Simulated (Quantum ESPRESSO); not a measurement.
Records of electronic-structure calculations.

```xyz
3
Lattice="4.692 0.000 0.000 -2.346 4.063 0.000 0.000 0.000 18.698" Properties=species:S:1:pos:R:3 subject="Monolayer T-PbI2, strain +3 %: surface electronic structure" method="DFT, PBEsol, plane waves, ultrasoft GBRV pseudopotentials, scalar-relativistic" program="Quantum ESPRESSO 7.5" settings_of_one_run="cutoff 544.2 eV, 6×6×1 k-mesh, fd occupations, smearing width 0.02 eV, gbrv-pbesol-1.5, 23 bands, spectral half width 0.1 eV, supercell matrix ([1, 0, 0], [0, 1, 0], [0, 0, 1]), weights of the smooth orbitals' plane-wave coefficients, renormalised" notes="Spin–orbit coupling is left out, which matters for the heavy atoms here. The affinity uses the Kohn–Sham gap, which is too small, so the true affinity is lower and the true ionisation potential usually higher." ionisation_potential="6.46 eV" electron_affinity_kohn_sham="4.15 eV"
I     0.000    2.709   11.105
Pb    0.000    0.000    9.349
I     2.346    1.354    7.593
```

Wall times in the study that this comes from, which may hold more runs than are used here (PbI2, 3 atoms, cutoff 544.2 eV), on shared hosts:

| program | run | level | k-mesh | hardware | wall time |
| --- | --- | --- | --- | --- | --- |
| Quantum ESPRESSO's pw.x | relaxation of atoms | PBEsol+D3(BJ) | 6×6×1 | 4 MPI ranks of Intel Xeon at 2.70GHz | 3.1 min |
| Quantum ESPRESSO's pw.x | SCF | PBEsol | 6×6×1 | 4 MPI ranks of Intel Xeon at 2.70GHz | 42 s |
| Quantum ESPRESSO's pp.x and average.x | post-processing | PBEsol | 6×6×1 | 1 thread of Intel Xeon at 2.70GHz | 5 s |
| Quantum ESPRESSO's pw.x | bands at fixed density | PBEsol | – | 4 MPI ranks of Intel Xeon at 2.70GHz | 1.9 min |

Each time is that of one step. Some steps read the files of earlier runs, which need not all be listed here.

[Logs are printed without paths, hosts, clocks, repeated set-up lines and the standing remarks that a program may print on its own settings, such as how far it seeks lower states.]

[Hosts, paths, dates, database ids (printed as entryN), source tags and the programs' standing remarks are cut or masked in the printed files.]

[Maps of the electrostatic potential energy from the unnamed code leave out the sawtooth potential of an applied field or a dipole correction, so their vacuum need not be flat; work functions include it.]
